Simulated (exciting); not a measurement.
Two BSE runs for the Hf L₃ edge of Li2HfF6, space group P-31m. Run A: exciting, all-electron LAPW+lo, PBEsol, exchange and screened direct term (singlet BSE), 3×3×3 shifted k points, 39 conduction bands, |G+q| up to 3 bohr⁻¹ (2 in the exchange term), full RPA screening with nempty = 69, Lorentzian half width 2.4 eV. Run B differs in one setting: k mesh, kernel cutoff, basis, band set, screening or width.

Energy from the Kohn–Sham onset, core level to the lowest empty state found on the meshes used; one zero for both, scaled to A's maximum:

```
E (eV)     A     B
 -12.0  0.16  0.19
 -11.5  0.18  0.22
 -11.0  0.21  0.26
 -10.5  0.24  0.30
 -10.0  0.29  0.36
  -9.5  0.34  0.44
  -9.0  0.41  0.54
  -8.5  0.50  0.65
  -8.0  0.61  0.78
  -7.5  0.73  0.89
  -7.0  0.86  0.98
  -6.5  0.95  1.00
  -6.0  1.00  0.98
  -5.5  0.99  0.94
  -5.0  0.95  0.90
  -4.5  0.92  0.89
  -4.0  0.90  0.89
  -3.5  0.90  0.89
  -3.0  0.89  0.85
  -2.5  0.86  0.77
  -2.0  0.79  0.68
  -1.5  0.69  0.57
  -1.0  0.59  0.48
  -0.5  0.49  0.41
   0.0  0.42  0.35
   0.5  0.36  0.30
   1.0  0.31  0.26
   1.5  0.27  0.24
   2.0  0.25  0.22
   2.5  0.23  0.20
   3.0  0.21  0.19
   3.5  0.20  0.18
   4.0  0.19  0.17
   4.5  0.18  0.17
   5.0  0.18  0.16
   5.5  0.17  0.16
   6.0  0.17  0.16
   6.5  0.17  0.16
   7.0  0.17  0.15
   7.5  0.16  0.15
   8.0  0.16  0.15
   8.5  0.16  0.15
   9.0  0.16  0.15
   9.5  0.17  0.15
  10.0  0.17  0.16
  10.5  0.17  0.16
  11.0  0.17  0.16
  11.5  0.17  0.16
  12.0  0.17  0.16
  12.5  0.16  0.15
  13.0  0.16  0.15
  13.5  0.16  0.15
  14.0  0.15  0.14
  14.5  0.14  0.14
  15.0  0.14  0.13
  15.5  0.13  0.12
  16.0  0.12  0.12
  16.5  0.11  0.11
  17.0  0.11  0.10
  17.5  0.10  0.10
  18.0  0.10  0.10
  18.5  0.10  0.09
  19.0  0.10  0.09
  19.5  0.09  0.09
  20.0  0.09  0.09
  20.5  0.09  0.09
```

Q: Which is the likeliest?

The cutoff of the screened term (bohr⁻¹) from 3 to 2. Against run A the r.m.s. difference is 12 %. The highest maximum lies at -6.5 eV (1.00), against -5.9 eV (1.00). The first bright state moves from -6.22 to -6.86 eV. The kernels miss the short-range part of the Coulomb interaction, its components above their cutoff. Other settings could leave a like mark; this is the change that was made.

Measured cost of this study's runs, whether or not they are used above (exciting, PBEsol, LAPW, Li2HfF6, 9 atoms), all on 4 MPI ranks of Arm Neoverse V2, shared host:

| run | k-mesh | empty bands | runs | wall time |
| --- | --- | --- | --- | --- |
| SCF | 4×4×3 | – | 2 | 2.9 min each |
| core-level BSE | 3×3×3 | 39 | 1 | 15 min |
| core-level BSE (altered settings) | 3×3×3 | 39 | 1 | 12 min |

Each time is that of one step. Some steps read the files of earlier runs, which need not all be listed here.

[Banner, clock and machine lines of the logs are left out without a mark of their own.]

[Logs are printed without paths, hosts, clocks, repeated set-up lines and the standing remarks that a program may print on its own settings, such as how far it seeks lower states.]

[Hosts, paths, dates, database ids (printed as entryN), source tags and the programs' standing remarks are cut or masked in the printed files.]
